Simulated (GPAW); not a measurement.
GaP (F-43m), treated twice.

```xyz
2
Lattice="0.0000 2.7252 2.7252 2.7252 0.0000 2.7252 2.7252 2.7252 0.0000" Properties=species:S:1:pos:R:3 pbc="T T T"
Ga    0.0000    0.0000    0.0000
P     1.3626    1.3626    1.3626
```

The cell and positions come from the Crystallography Open Database and are kept as given unless a step says otherwise.

The first (GPAW, G0W0 on LDA, PAW, 4×4×4 mesh, 128 bands, screening to 125 eV, Godby-Needs plasmon pole) moved the gap on the mesh from 1.51 eV to 2.19 eV.

Q: What gap does the second give (GPAW, G0W0 on LDA, PAW, 4×4×4 mesh, 128 bands, screening to 125 eV, multipole)?

2.21 eV, that is +0.02 eV from the first. These two treatments agree here; that need not hold for other pole counts or grids.

These stock PAW sets were not made for GW; the filled d or f shell of Ga lies in the frozen core, which bears on start and correction.

In the G0W0 run levels were corrected at 2 k points alone, so a gap called «on the mesh» is the least over those, and an edge elsewhere would be missed.

Measured cost of this study's runs, whether or not they are used above (GPAW, LDA, GaP, 2 atoms, k-mesh 4×4×4, cutoff 450 eV), all on 4 MPI ranks of Arm Neoverse V1, shared host:

| run | bands | screening cutoff | frequencies | wall time |
| --- | --- | --- | --- | --- |
| states at fixed density | 138 | – | – | 4.8 s |
| G0W0 | 128 | 125 eV | plasmon pole | 19 s |
| G0W0 | 128 | 125 eV | – | 32 s |

Each time is that of one step. Some steps read the files of earlier runs, which need not all be listed here.

[Paths, hosts, dates, memory and timing lines, banners, echoed tables and standing remarks are left out of the program output.]

[Logs are printed without paths, hosts, clocks, repeated set-up lines and the standing remarks that a program may print on its own settings, such as how far it seeks lower states.]

[Runs of the session that timed out or met a known fault of the program may be left out.]

[Hosts, paths, dates, database ids (printed as entryN), source tags and the programs' standing remarks are cut or masked in the printed files.]
